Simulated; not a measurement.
**Relaxing glassy CaAl2SiO6 (130 atoms)**

Aim: bring glassy CaAl2SiO6 (130 atoms) to a nearby minimum of the energy and see what moves.

Calculated with an electronic-structure code; Kohn-Sham DFT, PBE, PAW (set soft_2), plane waves.

Measured values to set the calculation against. A Ca0.33Al0.67Si0.33O2 glass plate was measured by high-energy x-ray diffraction at 20 K and the Si-O distance was fitted in the PDF (“Polyhedral units and network connectivity in calcium aluminosilicate glasses from high-energy x-ray diffraction”, 2000, arxiv:cond-mat/0007490): nearest Si–O distance 1.6 Å; nearest Al–O distance 1.75 Å; number of O about Al 3.95; nearest Ca–O distance 2.34 Å; number of O about Ca 5.3.

## 1. The starting structure

The cell holds 130 atoms: 26 Al, 13 Ca, 78 O and 13 Si. Cell: a = 11.756 Å, b = 11.756 Å, c = 11.756 Å, α = 90.0°, β = 90.0°, γ = 90.0°. 130 atoms (26 Al, 13 Ca, 78 O, 13 Si) placed at random at 2.9 g/cm³, melted at 4500 K for 20 ps at fixed volume with the Morse and Coulomb pair potential with partial charges (Pedone, Malavasi, Menziani, Cormack and Segre, J. Phys. Chem. B 110, 11780 (2006)). Quenched from 4500 K to 300 K at 20 K/ps and fixed volume, held 5 ps.

Before any run, some limits are plain. The quench rate of 20 K/ps far exceeds what a furnace or splat quench reaches, so expect more defects and frozen-in strain than in a real sample. The starting topology of bonds comes from the classical model. Sampling is at Γ alone, for a cell whose shortest periodic width is 12 Å.

## 2. Single point at the start

The forces at the start show how far the geometry lies from a minimum of this functional.

Contents of input.yaml:

```yaml
crystal:
  lattice:
    - [11.7561, 0.0, 0.0]
    - [0.0, 11.7561, 0.0]
    - [0.0, 0.0, 11.7561]
  atoms:
    - { symbol: Al, position: [0.76571, 0.4467, 0.09415] }
    - { symbol: Al, position: [0.42123, 0.84362, 0.48376] }
    - { symbol: Al, position: [0.35658, 0.88318, 0.11] }
    - { symbol: Al, position: [0.2523, 0.11597, 0.24256] }
    [... 120 atom lines left out ...]
    - { symbol: Si, position: [0.0318, 0.46533, 0.59943] }
    - { symbol: Si, position: [0.8205, 0.62605, 0.54853] }
    - { symbol: Si, position: [0.471, 0.29046, 0.66832] }
    - { symbol: Si, position: [0.96708, 0.75653, 0.31156] }
    - { symbol: Si, position: [0.64556, 0.6904, 0.13119] }
    - { symbol: Si, position: [0.85219, 0.32966, 0.88092] }
kpoints:
  mp_grid: { grid: [1, 1, 1] }
hamiltonian:
  xc: pbe
scf:
  occupations: { method: fixed }
output:
  forces: true
  stress: true
  populations: true
  dos:
    method: { smearing: { sigma: 0.15 } }
    de: 0.1
    projected: { site_lists: { Al: [Al], Ca: [Ca], O: [O], Si: [Si] } }
  eigenvalues: true
```

Run with:

```bash
> dft run input.yaml --threads 4 --pin off --max-ram 8192MiB --backend cpu --events-out ev --progress --plain --runs-dir out
```

Elapsed: 34 s, on 4 threads of Arm Neoverse V2, shared host; peak memory 2.4 GiB.

Read from the output:

```
free energy                                      : -90290.8668 eV
free energy per atom                             : -694.5451 eV/atom
SCF cycles                                       : 9
pressure                                         : 6.895 GPa
r.m.s. force component                           : 1.079 eV/Å
longest force                                    : 4.254 eV/Å
Fermi energy                                     : 5.368 eV
gap (highest filled to lowest empty level) : 3.391 eV
spilling of the projection                       : 0.01186
```

The r.m.s. force component of 1.1 eV/Å and the pressure of 6.9 GPa set the starting point.

Length of the force by element:

| element | coordination | atoms | mean length of the force (eV/Å) | spread | least | most |
| --- | --- | --- | --- | --- | --- | --- |
| Al | all | 26 | 1.81 | 0.689 | 0.636 | 3.27 |
| Ca | all | 13 | 0.643 | 0.349 | 0.0912 | 1.48 |
| O | all | 78 | 1.68 | 0.84 | 0.271 | 4.25 |
| Si | all | 13 | 2.28 | 0.716 | 1.48 | 4.11 |

## 3. Cell and atoms relaxed

Cell and atoms are freed together, to release stress as well as forces.

input.yaml, the sections that differ from step 2:

```yaml
output:
  forces: true
relax:
  f_tol: 0.05
  max_steps: 200
  cell: {}
# crystal, kpoints, hamiltonian, scf: as in step 2
```

Wall time 7.6 min (4 threads); peak memory 2.2 GiB.

Relaxation path (22 of 25):

| step | energy less that of the first step (eV) | largest force component (eV/Å) | pressure (GPa) | volume (Å³) |
| --- | --- | --- | --- | --- |
| 1 | 0.0000 | 3.7194 | 6.89 | 1624.76 |
| 2 | -5.9580 | 2.3630 | 3.77 | 1641.40 |
| 3 | -9.0217 | 0.8118 | -0.17 | 1670.79 |
| 4 | -9.7600 | 0.4574 | -0.11 | 1671.75 |
| 6 | -10.4317 | 0.4292 | 0.01 | 1680.26 |
| 7 | -10.6338 | 0.2868 | 0.03 | 1684.80 |
| 8 | -10.7968 | 0.3829 | 0.05 | 1692.31 |
| 9 | -10.8429 | 0.3247 | -0.19 | 1695.67 |
| 10 | -10.9232 | 0.6213 | 0.04 | 1693.27 |
| 11 | -11.1257 | 0.2817 | 0.01 | 1693.24 |
| 12 | -11.2632 | 0.2792 | 0.02 | 1693.56 |
| 14 | -11.3070 | 0.3116 | -0.02 | 1697.98 |
| 15 | -11.3360 | 0.1578 | 0.00 | 1702.31 |
| 16 | -11.3420 | 0.2800 | 0.01 | 1703.17 |
| 17 | -11.2922 | 0.2211 | 0.00 | 1705.12 |
| 18 | -11.3650 | 0.0712 | 0.02 | 1704.01 |
| 19 | -11.3607 | 0.0979 | 0.03 | 1704.27 |
| 20 | -11.3679 | 0.0468 | 0.00 | 1704.74 |
| 22 | -11.8303 | 0.0907 | -0.02 | 1714.67 |
| 23 | -11.8283 | 0.1038 | 0.03 | 1715.81 |
| 24 | -11.8333 | 0.0401 | -0.02 | 1716.39 |
| 25 | -11.8764 | 0.0401 | 0.00 | 1716.39 |

Relaxation steps 17, 19 were tried and not accepted.

| cell as run | before | after | change |
| --- | --- | --- | --- |
| a (Å) | 11.756 | 11.866 | +0.9 % |
| b (Å) | 11.756 | 11.958 | +1.7 % |
| c (Å) | 11.756 | 12.110 | +3.0 % |
| α (°) | 90.00 | 88.51 | -1.7 % |
| β (°) | 90.00 | 92.19 | +2.4 % |
| γ (°) | 90.00 | 90.13 | +0.1 % |
| volume (Å³/atom) | 12.50 | 13.20 | +5.6 % |

The atoms that moved most (Å, as changes of fractional coordinates times the final cell):

| atom | dx | dy | dz | length |
| --- | --- | --- | --- | --- |
| Al9 | -0.717 | -0.828 | 0.344 | 1.148 |
| Al22 | -0.238 | 0.527 | 0.723 | 0.925 |
| O101 | -0.256 | 0.180 | 0.793 | 0.853 |
| Ca34 | -0.580 | 0.514 | 0.339 | 0.846 |
| Ca33 | -0.352 | -0.358 | -0.652 | 0.823 |
| O112 | 0.187 | -0.461 | 0.476 | 0.688 |
| O96 | -0.123 | -0.522 | 0.407 | 0.673 |
| O115 | 0.417 | 0.500 | -0.139 | 0.666 |

The relaxation changed the energy by -91.4 meV/atom, and atoms moved by 0.41 Å r.m.s., 1.1 Å at most.

## 4. Structure statistics after relaxation

Bonds before and after, by the cutoffs listed below:

| pair | bonds before | bonds after | mean before (Å) | mean after (Å) | spread before (Å) | spread after (Å) |
| --- | --- | --- | --- | --- | --- | --- |
| O-Al | 109 | 106 | 1.784 | 1.794 | 0.115 | 0.061 |
| O-Ca | 87 | 83 | 2.588 | 2.508 | 0.237 | 0.206 |
| O-Si | 52 | 52 | 1.614 | 1.643 | 0.042 | 0.029 |

Density 2.74 g/cm³, 13.20 Å³ an atom.

Pair distribution functions g(r), in bins of 0.2 Å:

| r (Å) | total | O-O | O-Al | O-Ca | O-Si | Al-Al | Al-Ca |
| --- | --- | --- | --- | --- | --- | --- | --- |
| 1.50 | 0.10 | 0.00 | 0.00 | 0.00 | 0.81 | 0.00 | 0.00 |
| 1.70 | 3.13 | 0.00 | 6.95 | 0.00 | 12.15 | 0.00 | 0.00 |
| 1.90 | 0.96 | 0.00 | 3.99 | 0.00 | 0.00 | 0.00 | 0.00 |
| 2.10 | 0.09 | 0.00 | 0.16 | 0.43 | 0.00 | 0.00 | 0.00 |
| 2.30 | 0.42 | 0.00 | 0.12 | 3.26 | 0.00 | 0.00 | 0.00 |
| 2.50 | 0.69 | 0.87 | 0.00 | 3.08 | 0.00 | 0.32 | 0.00 |
| 2.70 | 1.40 | 3.18 | 0.09 | 1.67 | 0.00 | 0.54 | 0.00 |
| 2.90 | 1.06 | 2.27 | 0.28 | 0.48 | 0.00 | 1.61 | 0.00 |
| 3.10 | 1.23 | 1.39 | 0.64 | 0.22 | 0.00 | 3.60 | 2.88 |
| 3.30 | 0.99 | 1.06 | 0.58 | 0.55 | 0.79 | 3.16 | 1.68 |
| 3.50 | 0.92 | 0.68 | 0.98 | 0.65 | 1.00 | 0.50 | 2.65 |
| 3.70 | 0.96 | 0.69 | 1.23 | 0.65 | 1.38 | 0.00 | 2.07 |
| 3.90 | 0.94 | 0.49 | 1.21 | 1.23 | 1.60 | 0.27 | 1.61 |
| 4.10 | 0.97 | 0.42 | 1.54 | 1.04 | 1.69 | 0.72 | 0.82 |
| 4.30 | 1.18 | 0.73 | 1.88 | 1.03 | 1.77 | 0.99 | 0.56 |
| 4.50 | 1.12 | 0.85 | 1.44 | 1.45 | 1.57 | 1.01 | 0.40 |
| 4.70 | 0.96 | 1.12 | 0.81 | 1.00 | 0.58 | 1.48 | 0.73 |
| 4.90 | 0.95 | 1.34 | 0.66 | 1.01 | 0.59 | 0.42 | 0.92 |
| 5.10 | 1.09 | 1.57 | 0.56 | 1.63 | 0.57 | 0.70 | 0.70 |
| 5.30 | 0.94 | 1.23 | 0.69 | 0.96 | 0.60 | 0.50 | 0.94 |
| 5.50 | 0.92 | 1.13 | 0.74 | 0.69 | 0.87 | 1.06 | 0.88 |
| 5.70 | 0.92 | 0.84 | 0.82 | 0.77 | 1.08 | 1.24 | 1.19 |

Bonds by pair of elements; cutoffs follow the first minimum of g(r), held within bounds set by covalent radii, and pairs that aren't listed don't count as bonded:

| pair A-B | cutoff (Å) | bonds | mean length (Å) | spread (Å) | shortest (Å) | B about A | A about B |
| --- | --- | --- | --- | --- | --- | --- | --- |
| O-Al | 2.23 | 106 | 1.79 | 0.061 | 1.71 | 1.36 | 4.08 |
| O-Ca | 3.12 | 83 | 2.51 | 0.206 | 2.17 | 1.06 | 6.38 |
| O-Si | 2.12 | 52 | 1.64 | 0.029 | 1.57 | 0.667 | 4 |

How many atoms have how many bonded neighbours:

| element | mean | 2 | 3 | 4 | 5 | 6 | 7 | 8 |
| --- | --- | --- | --- | --- | --- | --- | --- | --- |
| Al | 4.08 | 0 | 0 | 24 | 2 | 0 | 0 | 0 |
| Ca | 6.38 | 0 | 0 | 0 | 1 | 7 | 4 | 1 |
| O | 3.09 | 13 | 45 | 20 | 0 | 0 | 0 | 0 |
| Si | 4 | 0 | 0 | 13 | 0 | 0 | 0 | 0 |

Bond angles, per cent of each kind in bins of 5°:

| angle (°) | O-Ca-O | O-Al-O | Al-O-Ca | O-Si-O | Ca-O-Si |
| --- | --- | --- | --- | --- | --- |
| 50–55 | 1.3 | 0.0 | 0.0 | 0.0 | 0.0 |
| 55–60 | 4.0 | 0.0 | 0.0 | 0.0 | 0.0 |
| 60–65 | 7.9 | 0.0 | 0.0 | 0.0 | 0.0 |
| 65–70 | 7.9 | 0.0 | 0.0 | 0.0 | 0.0 |
| 70–75 | 4.0 | 0.6 | 1.1 | 0.0 | 0.0 |
| 75–80 | 6.6 | 0.0 | 0.0 | 0.0 | 0.0 |
| 80–85 | 5.7 | 1.8 | 6.5 | 0.0 | 1.8 |
| 85–90 | 6.6 | 3.0 | 8.6 | 0.0 | 11.1 |
| 90–95 | 7.9 | 6.1 | 12.9 | 1.3 | 13.0 |
| 95–100 | 3.1 | 11.0 | 17.2 | 5.1 | 16.7 |
| 100–105 | 6.2 | 18.9 | 4.3 | 20.5 | 13.0 |
| 105–110 | 2.6 | 20.1 | 6.5 | 23.1 | 5.6 |
| 110–115 | 4.0 | 12.2 | 7.5 | 35.9 | 5.6 |
| 115–120 | 4.4 | 10.4 | 9.7 | 14.1 | 11.1 |
| 120–125 | 4.4 | 6.7 | 9.7 | 0.0 | 1.8 |
| 125–130 | 3.1 | 3.7 | 8.6 | 0.0 | 5.6 |
| 130–135 | 3.5 | 1.2 | 4.3 | 0.0 | 3.7 |
| 135–140 | 2.2 | 0.6 | 1.1 | 0.0 | 1.8 |
| 140–145 | 4.4 | 1.8 | 0.0 | 0.0 | 1.8 |
| 145–150 | 1.8 | 0.0 | 1.1 | 0.0 | 3.7 |
| 150–155 | 2.6 | 0.0 | 0.0 | 0.0 | 1.8 |
| 155–160 | 2.2 | 0.0 | 0.0 | 0.0 | 0.0 |
| 160–165 | 2.2 | 0.6 | 1.1 | 0.0 | 0.0 |
| 165–170 | 0.9 | 0.6 | 0.0 | 0.0 | 1.8 |
| 170–175 | 0.0 | 0.6 | 0.0 | 0.0 | 0.0 |
| 175–180 | 0.4 | 0.0 | 0.0 | 0.0 | 0.0 |

Bond angles (no mean is given where the spread exceeds 20°):

| angle | count | mean (°) | spread (°) |
| --- | --- | --- | --- |
| O-Ca-O | 227 | - | - |
| O-Al-O | 164 | 109 | 14.1 |
| Al-O-Ca | 93 | 107 | 16.9 |
| O-Si-O | 78 | 109 | 5.7 |
| Ca-O-Si | 54 | 109 | 19 |

Oxygen atoms by the number of network formers (Si, P, Ge, B, Al, As, Ga) bound to them:

| network formers bound to O | O atoms | per cent |
| --- | --- | --- |
| 0 | 0 | 0 |
| 1 | 9 | 11.5 |
| 2 | 58 | 74.4 |
| 3 | 11 | 14.1 |

Network units: each former by its oxygen neighbours and how many of them bridge to another former:

| former | O neighbours | bridging O | atoms |
| --- | --- | --- | --- |
| Si | 4 | 3 | 6 |
| Si | 4 | 4 | 7 |
| Al | 4 | 3 | 3 |
| Al | 4 | 4 | 21 |
| Al | 5 | 5 | 2 |

Bond length by coordination (bonds to H left out):

| element | coordination | atoms | mean bond length (Å) |
| --- | --- | --- | --- |
| Al | 4 | 24 | 1.78 |
| Al | 5 | 2 | 1.89 |
| Ca | 5 | 1 | 2.43 |
| Ca | 6 | 7 | 2.49 |
| Ca | 7 | 4 | 2.52 |
| Ca | 8 | 1 | 2.60 |
| O | 2 | 13 | 1.70 |
| O | 3 | 45 | 1.96 |
| O | 4 | 20 | 2.19 |

Rings of the network by King's shortest-path rule, up to 12 atoms, one path for each pair of neighbours; H, halogens, alkali and alkaline-earth atoms are left out, and the last column divides by all other atoms, bonded or not:

| ring size (atoms) | rings | per network atom |
| --- | --- | --- |
| 4 | 3 | 0.026 |
| 6 | 7 | 0.06 |
| 8 | 18 | 0.154 |
| 10 | 12 | 0.103 |
| 12 | 26 | 0.222 |

For some of the pairs, g(r) has its first main peak near 2.7 Å (O-O), 1.8 Å (O-Al), 2.4 Å (O-Ca), 1.6 Å (O-Si) and 3.1 Å (Al-Al). With the cutoffs above, 92 % of Al atoms have 4, 54 % of Ca atoms have 6, 58 % of O atoms have 3 and all Si atoms have 4 bonded neighbours. 74 % of the oxygens bridge two formers (Si and Al) and 12 % are non-bridging; 14 % join three. The commonest Al unit has 4 oxygens, 4 of them shared with other formers (21 of 26 atoms). Rings of 12 atoms are the most common (39 % of those counted); sizes run from 4 to 12, where the search stops.

## 5. Single point at the relaxed geometry

One more single point at the end of the walk gives the fuller output and checks the residual forces.

Contents of input.yaml:

```yaml
crystal:
  lattice:
    - [11.86329, -0.01192, -0.22923]
    - [-0.01192, 11.95708, 0.15657]
    - [-0.22923, 0.15657, 12.10648]
  atoms:
    - { symbol: Al, position: [0.77405, 0.44648, 0.07962] }
    - { symbol: Al, position: [0.44126, 0.85116, 0.48486] }
    - { symbol: Al, position: [0.34194, 0.89578, 0.11458] }
    - { symbol: Al, position: [0.23615, 0.11761, 0.25717] }
    [... 120 atom lines left out ...]
    - { symbol: Si, position: [0.04404, 0.46272, 0.58254] }
    - { symbol: Si, position: [0.82257, 0.61146, 0.54128] }
    - { symbol: Si, position: [0.47336, 0.28513, 0.67087] }
    - { symbol: Si, position: [0.99787, 0.77147, 0.30909] }
    - { symbol: Si, position: [0.66836, 0.68607, 0.11574] }
    - { symbol: Si, position: [0.81968, 0.30317, 0.88338] }
kpoints:
  mp_grid: { grid: [1, 1, 1] }
hamiltonian:
  xc: pbe
scf:
  occupations: { method: fixed }
output:
  forces: true
  stress: true
  populations: true
  dos:
    method: { smearing: { sigma: 0.1 } }
    de: 0.1
    projected: { site_lists: { Al: [Al], Ca: [Ca], O: [O], Si: [Si] } }
  eigenvalues: true
  write_density: true
  write_potential: true
  volumetric_format: npy
```

Wall time 39 s (4 threads); peak memory 2.5 GiB; 2.5 min of CPU time.

Numbers from this run:

```yaml
free_energy: -90302.7432 eV
free_energy_per_atom: -694.6365 eV/atom
scf_cycles: 9
pressure: -0.004415 GPa
r_m_s_force_component: 0.01026 eV/Å
longest_force: 0.04391 eV/Å
fermi_energy: 4.43 eV
spacing_of_highest_filled_and_lowest_empty_level: 3.709 eV
spilling_of_the_projection: 0.01182
```

Löwdin charges by element and coordination (they lack the spilled electrons, 0.066 e an atom on average):

| element | coordination | atoms | mean charge (e) | spread | least | most |
| --- | --- | --- | --- | --- | --- | --- |
| Al | all | 26 | 1.29 | 0.05 | 1.18 | 1.39 |
| Al | 4 | 24 | 1.29 | 0.0506 | 1.18 | 1.39 |
| Al | 5 | 2 | 1.27 | 0.0358 | 1.23 | 1.31 |
| Ca | all | 13 | 1.80 | 0.0185 | 1.77 | 1.83 |
| Ca | 5 | 1 | 1.81 | 0 | 1.81 | 1.81 |
| Ca | 6 | 7 | 1.80 | 0.0195 | 1.77 | 1.83 |
| Ca | 7 | 4 | 1.82 | 0.0081 | 1.81 | 1.83 |
| Ca | 8 | 1 | 1.79 | 0 | 1.79 | 1.79 |
| O | all | 78 | -0.898 | 0.0708 | -1.13 | -0.791 |
| O | 2 | 13 | -0.837 | 0.0403 | -0.932 | -0.791 |
| O | 3 | 45 | -0.895 | 0.0596 | -1.08 | -0.793 |
| O | 4 | 20 | -0.946 | 0.0759 | -1.13 | -0.847 |
| Si | all | 13 | 1.67 | 0.037 | 1.60 | 1.72 |

States in the cell by windows of 1 eV, zero at the Fermi level; the larger projections on atomic orbitals stand beside the total:

| from (eV) | to (eV) | total | O p |
| --- | --- | --- | --- |
| -14 | -10 | 0.0 | 0.0 |
| -10 | -9 | 1.4 | 0.9 |
| -9 | -8 | 4.6 | 3.1 |
| -8 | -7 | 10.8 | 7.5 |
| -7 | -6 | 22.3 | 16.3 |
| -6 | -5 | 39.2 | 30.0 |
| -5 | -4 | 55.1 | 43.4 |
| -4 | -3 | 78.9 | 66.7 |
| -3 | -2 | 90.0 | 81.7 |
| -2 | -1 | 105.8 | 99.6 |
| -1 | 0 | 58.4 | 55.8 |
| 0 | 1 | 1.6 | 1.5 |
| 1 | 3 | 0.0 | 0.0 |
| 3 | 4 | 2.0 | 0.0 |
| 4 | 5 | 1.2 | 0.1 |

With fixed occupations the program's Fermi level is the highest filled level; weight inside the gap is the broadening of levels at its edges.

Between -26 and -14 eV lie 234 more states.

The levels nearest the highest filled one (over half full), pooled over k-points and spins:

| level less the highest filled one (eV) | occupation |
| --- | --- |
| -0.335 | 2 |
| -0.314 | 2 |
| -0.291 | 2 |
| -0.247 | 2 |
| -0.0679 | 2 |
| 0 | 2 |
| 3.71 | 0 |
| 5.02 | 0 |
| 5.04 | 0 |
| 5.21 | 0 |
| 5.33 | 0 |
| 5.36 | 0 |

Mean Löwdin charges: Al +1.29, Ca +1.80, O -0.90, Si +1.67 e (they miss 1.2 % of the electrons, so they add up to more than the cell's charge).

1 further run on a deliberately doubtful input is not shown.

## 6. Summary of results

| Property | Result |
| --- | --- |
| energy change in the relaxation | -91.36 meV/atom |
| r.m.s. displacement | 0.411 Å |
| largest displacement | 1.148 Å |
| free energy per atom | -694.6365 eV/atom |
| pressure | -0.004415 GPa |
| r.m.s. force component | 0.01026 eV/Å |
| gap (highest filled to lowest empty level) | 3.709 eV |
| wall time of the 4 DFT runs, those left out included | 9.4 min |

Relaxation lowers the energy by 91.4 meV/atom and moves atoms by 0.41 Å r.m.s.; the r.m.s. force component goes from 1.1 to 0.010 eV/Å, the pressure goes from 6.9 to -0.0044 GPa, and the gap from 3.39 to 3.71 eV. Displacements are taken in the final cell, so they leave out its strain. By the final cutoffs 15 of 248 bonded pairs parted and 8 joined. The cell grew by 5.6 % in volume. First to last step the energy falls by 11.876 eV; the largest move, 1.15 Å, is that of Al9. The O-Ca bonds change most in mean length: from 2.588 Å (spread 0.237) to 2.508 Å (spread 0.206), and their number from 87 to 83. With the cutoffs above, 92 % of Al atoms have 4, 54 % of Ca atoms have 6, 58 % of O atoms have 3 and all Si atoms have 4 bonded neighbours. 74 % of the oxygens bridge two formers (Si and Al) and 12 % are non-bridging; 14 % join three. Filled and empty levels are parted by 3.71 eV (at Γ alone); a semilocal functional tends to put such gaps too low. In a disordered cell it changes from sample to sample, and tail or defect levels can set it.

**Limits.** The network of bonds at the start is that of the classical potential that made the cell; in DFT 15 of its 248 bonded pairs passed out of the cutoffs and 8 came within them.

Against the measurements quoted at the start:

| quantity | measured | this cell | difference | method of the measurement |
| --- | --- | --- | --- | --- |
| nearest Si–O distance | 1.6 Å | 1.64 Å | +2.7 % | high-energy XRD, Gaussian fit to PDF |
| nearest Al–O distance | 1.75 Å | 1.79 Å | +2.3 % | high-energy XRD, Gaussian fit to PDF |
| number of O about Al | 3.95 | 4.08 | +3.2 % | high-energy XRD, Gaussian fit to PDF |
| nearest Ca–O distance | 2.34 Å | 2.39 Å | +2.1 % | high-energy XRD, Gaussian fit to PDF |
| number of O about Ca | 5.3 | 6.38 | +20.5 % | high-energy XRD, Gaussian fit to PDF |

The cell differs from the measured distances by up to 2.7 % and neighbour counts by up to 20.5 %. Distances of this cell are positions of the first main peak of g(r), or bond means where the peak is narrow; means over all bonds within a cutoff lie farther out for broad shells. The network comes from the model that made the cell; in DFT 15 of its 248 bonded pairs passed out of the cutoffs and 8 came within them. Our coordination numbers hang on a cutoff, and experiments count neighbours in their own ways.

[Logs are printed without paths, hosts, clocks, repeated set-up lines and the standing remarks that a program may print on its own settings, such as how far it seeks lower states.]

[Hosts, paths, dates, database ids (printed as entryN), source tags and the programs' standing remarks are cut or masked in the printed files.]
